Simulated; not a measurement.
# Charge state +1 of H_i (antibonding, by C) in SiC (P6_3mc), part 2 of 2

Aim: the structure, spin and electronic states of H_i (antibonding, by C) in SiC (P6_3mc) with charge +1. The model is a cell of 108 host atoms with 1 H put in.

Plane-wave PAW DFT, r2SCAN; relaxation and single points of a defect supercell at fixed charge in a uniform background.

So far: The starting structure; Geometry, r2SCAN.

### Step 3. Single point

Level of this step: plane-wave PAW DFT, r2SCAN; single point of a charged defect supercell on the structure relaxed with r2SCAN; PAW set soft_1.

Defect states can disperse in a cell of this size, so the energy is taken again at a 2×2×2 shifted mesh, on the relaxed structure. This run also reports how far each state near the gap is spread.

The sampling is now a 2×2×2 shifted mesh.

Input file qp1.point/input.yaml:

```yaml
crystal:
  checkpoint: "../qp1.relax.run"
  host: checkpoint
total_charge: 1
basis:
  ecutwfc: 500
  xc_grid: 2
hamiltonian:
  xc: r2scan
  pseudopotentials: { kind: paw, paw: { folder: soft_1 } }
kpoints:
  mp_grid: { grid: [2, 2, 2], shift: [0.5, 0.5, 0.5] }
scf:
  occupations: { method: fermi_dirac, width: 0.01 }
  max_iter: 80
output:
  forces: true
  eigenvalues: true
  charged_corrections:
    epsilon: [7.09, 7.09, 7.35]
    static_epsilon: [10.43, 10.43, 10.95]
    defect_position: [0.490717, 0.509283, 0.565909]
  eigenstates: { localisation: true }
  populations: true
  band_densities: [{ bands: [v1, v1] }, { bands: [c1, c1] }]
  write_density: true
  write_potential: true
  volumetric_format: npy
  elf: true
checkpoint:
  read: "../qp1.relax.run"
  write: "../qp1.point.run"
  compress: false
  write_wavefunctions: false
  write_every: 100000
```

Launch:

```console
$ dft run input.yaml --threads 8 --pin off --max-ram 15073MiB --backend cpu --events-out ev --progress --plain --runs-dir out
```

Numbers of over 12 decimals in the logs are rounded to 6 here.

What it wrote:

```text
[...]
crystal.checkpoint: the structure is that of <dir>, a `relax` run, at its step 10: its result, under r2scan at a charge of 1 e; 109 atoms read, 0 with a starting moment; crystal.structure_sha256 for this input is
[...]
Crystal: 109 atoms, lattice volume = 1167.076 Å³
Basis set: ecut = 500 eV, 29623 PW (Γ), exchange–correlation on 144×144×240 points (8 copies of the dense FFT grid, shifted against one another)
Bands: 325, of which v1, the nominal top of the filled ones, is band 216 counted from 1 (215 counted from 0)
Symmetry: 1 space group operations
[...]
k-points: 4 of 8 (time reversal used)
[...]
SCF iter   6: F=-48154.366387 eV  HF=-48154.366387 eV  |F-HF|=1.56e-8  |Δ(HF+E_count)|=   2.30e-8  Δρ=2.13e-6  dr2=5.46e-8  dr2_τ=6.29e-9  ethr=2.31e-11  ⟨swp⟩=15.0  Hψ=10224  notcnv=0
SCF 1 converged in 6 iterations: F = -48154.366387 eV  dr2 = 5.46e-8
[...]
SCF converged after 6 iterations
Free energy (F): -48154.366387 eV
[...]
Internal energy: -48154.366387 eV  (E = F + TS)
E sigma→0 (E₀):  -48154.366387 eV
Fermi energy:    10.082299 eV
[...]
--- Forces (eV/Å), atoms counted from 1 ---
  atom   1  Si     0.03881485    -0.02055440     0.02912035
  atom   2  Si    -0.03736190     0.01540828     0.02826883
  [... 12 atoms left out ...]
  atom  15  Si     0.03169052    -0.02191258     0.02324433
  [... 7 atoms left out ...]
  atom  23  C      0.00049202     0.00153216    -0.01477892
  [... 27 atoms left out ...]
  atom  51  Si     0.03348749    -0.01972100     0.03698594
  [... 1 atom left out ...]
  atom  53  Si     0.04531272     0.04336958     0.01853986
  [... 3 atoms left out ...]
  atom  57  C     -0.03645487     0.02004957    -0.03625295
  [... 1 atom left out ...]
  atom  59  C     -0.10126136     0.08381009    -0.01514495
  [... 3 atoms left out ...]
  atom  63  Si     0.03550324    -0.01497579     0.02374192
  [... 7 atoms left out ...]
  atom  71  C     -0.00904738    -0.00529185    -0.01547865
  [... 29 atoms left out ...]
  atom 101  Si     0.00388917    -0.07295851     0.02679411
  [... 7 atoms left out ...]
  atom 109  H      0.02174642    -0.04080724     0.02967422
  max |Σ_I F_I| component: 9.39e-2 eV/Å
[...]
F Makov-Payne    = n/a  (the rows are of the electrons' constant alone; dft place-levels tells what screens the charge)
[...]
--- Band table (eV) ---
[...]
[... further k-points left out ...]
--- Löwdin populations: 109 sites ---
  site symbol       q [e]
     0     Si      2.9549
     1     Si      2.9548
  [... 12 atoms left out ...]
    14     Si      2.9771
  [... 7 atoms left out ...]
    22      C      4.9433
  [... 27 atoms left out ...]
    50     Si      2.9609
  [... 1 atom left out ...]
    52     Si      2.9333
  [... 3 atoms left out ...]
    56      C      4.9430
  [... 1 atom left out ...]
    58      C      4.9103
  [... 3 atoms left out ...]
    62     Si      2.9766
  [... 7 atoms left out ...]
    70      C      4.9439
  [... 29 atoms left out ...]
   100     Si      2.9383
  [... 7 atoms left out ...]
   108      H      0.7328
  spilling = 0.009948 (of n_electrons = 432.000000)
--- Band densities, each state counted as filled ---
  window                                       electrons  max residual (eV)  cut levels
  bands: [v1, v1]                               2.000000             2.2e-9           0
  bands: [c1, c1]                               2.000000             4.2e-4           0
```

Elapsed: 1.7 min, on 8 threads of Arm Neoverse V2, shared host; peak memory 8.4 GiB; 13 min of CPU time.

Under r2SCAN at a 2×2×2 shifted mesh the largest force component on this structure is 0.10 eV/Å, so it isn't at rest in these settings.

States next to the filling edge at the first k-point, on the run's own zero (eigenstates.tsv). The participation number counts the atoms that a state is spread over, of 109; bands count from 0.

| spin | band | energy (eV) | occupation | participation | largest share on | share |
| --- | --- | --- | --- | --- | --- | --- |
| both | 210 | 8.162 | 2.00 | 66.9 | C72 | 0.03 |
| both | 211 | 8.238 | 2.00 | 67.8 | C68 | 0.03 |
| both | 212 | 8.371 | 2.00 | 78.8 | C7 | 0.02 |
| both | 213 | 8.406 | 2.00 | 74.3 | C24 | 0.03 |
| both | 214 | 8.481 | 2.00 | 67.8 | C79 | 0.03 |
| both | 215 | 8.619 | 2.00 | 75.8 | C108 | 0.02 |
| both | 216 | 11.591 | 0.00 | 75.2 | Si51 | 0.03 |
| both | 217 | 11.684 | 0.00 | 91.4 | Si89 | 0.02 |
| both | 218 | 11.930 | 0.00 | 85.2 | Si16 | 0.02 |
| both | 219 | 11.989 | 0.00 | 86.2 | Si4 | 0.02 |
| both | 220 | 12.192 | 0.00 | 98.5 | Si53 | 0.02 |

Under r2SCAN at the first k-point of a 2×2×2 shifted mesh, the highest filled state is spread over 76 of 109 atoms, and the lowest empty one, 2.97 eV above it, is spread over 75 of 109 atoms.

Löwdin populations of the atoms near the centre, and their excess over far atoms of the same element, which can also hold differences between inequivalent host sites (the log counts sites from 0):

| atom | distance from the centre (Å) | electrons | excess |
| --- | --- | --- | --- |
| H109 | 0.33 | 0.733 | - |
| C59 | 1.08 | 4.910 | -0.034 |
| Si51 | 1.95 | 2.961 | -0.003 |
| Si101 | 2.01 | 2.938 | -0.025 |
| Si53 | 2.02 | 2.933 | -0.030 |
| C57 | 2.31 | 4.943 | -0.002 |
| C23 | 2.31 | 4.943 | -0.001 |
| C71 | 2.31 | 4.944 | -0.001 |

Smooth density of the highest filled band in the ac plane at fractional y = 0.509, through the centre, with atoms of Si and C and H within 0.45 Å of it.

Values in units of 1e-2 Å⁻³, 13 rows by 16 columns, each cell a mean:
```
0.1 0.1 0.0 0.0 0.0 0.1 0.1 0.0 0.0 0.0 0.1 0.1 0.0 0.0 0.0 0.0
0.1 0.1 0.0 0.1 0.1 0.0 0.1 0.1 0.0 0.1 0.1 0.1 0.1 0.0 0.1 0.1
0.1 0.1 0.0 0.0 0.0 0.0 0.1 0.1 0.0 0.0 0.0 0.1 0.1 0.0 0.0 0.0
0.4 0.6 0.2 0.1 0.1 0.3 0.6 0.3 0.1 0.0 0.2 0.5 0.5 0.1 0.0 0.1
0.2 0.3 0.2 0.1 0.1 0.1 0.2 0.2 0.1 0.0 0.1 0.2 0.2 0.1 0.1 0.1
0.0 0.0 0.0 0.1 0.3 0.1 0.0 0.0 0.1 0.3 0.1 0.0 0.0 0.0 0.2 0.2
0.0 0.0 0.0 0.1 0.2 0.1 0.0 0.0 0.0 0.1 0.1 0.0 0.0 0.0 0.1 0.2
0.0 0.0 0.0 0.0 0.0 0.0 0.0 0.0 0.0 0.0 0.0 0.0 0.0 0.0 0.0 0.0
0.0 0.0 0.0 0.1 0.1 0.0 0.0 0.0 0.0 0.1 0.0 0.0 0.0 0.0 0.1 0.1
0.2 0.0 0.0 0.1 0.3 0.3 0.1 0.0 0.0 0.2 0.3 0.1 0.0 0.0 0.1 0.4
0.4 0.1 0.3 0.7 1.0 0.6 0.1 0.2 0.6 1.0 0.7 0.2 0.1 0.5 0.9 0.9
0.2 0.5 0.2 0.1 0.0 0.1 0.4 0.3 0.1 0.0 0.1 0.3 0.4 0.1 0.1 0.0
0.9 1.8 0.5 0.1 0.1 0.5 1.7 0.9 0.2 0.0 0.3 1.4 1.4 0.3 0.0 0.1
```
Columns run along a (9.4 Å), rows up along c (15.3 Å). Atoms in or near the plane, at fractional coordinates: Si at (0.11, 0.83), Si at (0.11, 0.17), C at (0.11, 0.71), C at (0.11, 0.04), Si at (0.45, 0.83), Si at (0.44, 0.17), C at (0.45, 0.71), C at (0.45, 0.04), Si at (0.78, 0.83), Si at (0.78, 0.17), C at (0.78, 0.71), C at (0.78, 0.04), H at (0.48, 0.55).

Smooth density of the lowest empty band in the ac plane at fractional y = 0.509, through the centre, with atoms of Si and C and H within 0.45 Å of it.

Ten steps, logarithmic in the rise over the least value, from '0' (0.00 × 1e-2 Å⁻³) to '9' (2.34 × 1e-2 Å⁻³), each cell a mean:
```
11112222110123343321011111
23332221223444332222221112
23443210134543210123432101
32234432222345544432344333
54356554442367777664355555
54345665543467787754455566
55455655445666777644665565
45543455346664455434544444
22212577643334566543224564
11112455532333454322213443
43334664246899776312345544
66666775568998666444567656
66666543577876324555666434
45544311456665433444443213
11122210112333321111222100
22112322222356654310123322
33333222344456543211123223
33332222344443222111122222
33322333233323454311112233
11111221111111121111111111
12222222332222111233222211
11211111111221101122211110
13221000013331000011321000
23332211123432223222321111
```
Columns run along a (9.4 Å), rows up along c (15.3 Å). Atoms in or near the plane, at fractional coordinates: Si at (0.11, 0.83), Si at (0.11, 0.17), C at (0.11, 0.71), C at (0.11, 0.04), Si at (0.45, 0.83), Si at (0.44, 0.17), C at (0.45, 0.71), C at (0.45, 0.04), Si at (0.78, 0.83), Si at (0.78, 0.17), C at (0.78, 0.71), C at (0.78, 0.04), H at (0.48, 0.55).

Electrostatic potential energy in the ac plane at fractional y = 0.509, through the centre, with atoms of Si and C and H within 0.45 Å of it. With pseudopotentials it is smooth inside the atoms' cores, unlike the true potential.

Ten even steps from '0' (-26 eV) to '9' (12 eV), each cell a mean:
```
99999999999999999999999999
99999999999999999999999999
86568999986578999975579999
50004899830016899710027998
62015899841026899731147998
98778999987789999987789999
83027877872047766851168767
75347300474356201563365102
89998522589997423799986214
99999888999998878999999888
99999744899723415899998437
99999856899856657899998657
99999999999999999999999999
99999999999999999999999999
99999877899998777899998778
79997300489986101689984102
79997412589986312689985213
99999878899999878999998878
87668734786678635876687436
50004756730016656610027657
62115899851127999731148999
97779999987789999987789999
83028999972048999951169999
85348999984369999973379999
```
Columns run along a (9.4 Å; values clipped at the 3rd and 97th percentile), rows up along c (15.3 Å). Atoms in or near the plane, at fractional coordinates: Si at (0.11, 0.83), Si at (0.11, 0.17), C at (0.11, 0.71), C at (0.11, 0.04), Si at (0.45, 0.83), Si at (0.44, 0.17), C at (0.45, 0.71), C at (0.45, 0.04), Si at (0.78, 0.83), Si at (0.78, 0.17), C at (0.78, 0.71), C at (0.78, 0.04), H at (0.48, 0.55).

From the caveats of place-levels on the r2SCAN run of this state at a 2×2×2 shifted mesh, each cut to its opening words:

- charge +1: it parts from the run at its places by a charge that spreads by about 3.4 Å along one vector (1.4 Å or more is wide), by its potential at epsilon [7.09, 7.09, [...]

### Step 4. Results

```
charge                                                                 : +1
total moment                                                           : none, the run has no spin polarisation
energy gained in the first finished relaxation of this state as set up : 3.75 eV, from the start as set up
largest displacement from the places given at the start                : 0.33 Å
neighbours of H109                                                     : C 1.11, Si 1.85, Si 1.90, C 2.20, C 2.25, Si 2.27 Å
highest filled state at the first k-point                              : spread over 76 of 109 atoms
lowest empty state at the first k-point                                : 2.97 eV above it, spread over 75 of 109 atoms
```

What this shows: At charge +1 the cell relaxes by 3.75 eV from its start (a figure that depends in part on that start) in its first finished relaxation; after the last one (r2SCAN) atoms stand up to 0.33 Å from the places given at the start; at the first k-point the highest filled state is spread over 76 of 109 atoms and the lowest empty one lies 2.97 eV above it. place-levels (r2SCAN) holds charge +1 at 0 μB, and puts (+1/0) at 1.67 eV above the valence top, with a gap of 2.37 eV. The energy fell by 3.746 eV from the randomly displaced start; against the sites as typed, H109 ends farthest off, by 0.33 Å, once the mean shift is taken out. Against a neutral run at the same places, place-levels reads the difference in charge as wide (3.41 Å where it is widest against the cell, wide from 1.41 Å); the carrier so read can be that of either run. Keep in mind: r2SCAN makes the gap too small and tends to spread out bound carriers; force components of up to 0.10 eV/Å remain in a run at the final settings.

[Logs are printed without paths, hosts, clocks, repeated set-up lines and the standing remarks that a program may print on its own settings, such as how far it seeks lower states.]

[Hosts, paths, dates, database ids (printed as entryN), source tags and the programs' standing remarks are cut or masked in the printed files.]

[A defect's name tells the site on which it was built; relaxed atoms can leave that site.]

[For some hosts the program warned that the k-mesh of the response run may be too coarse for force constants and the static dielectric constant; such warnings are not shown here.]
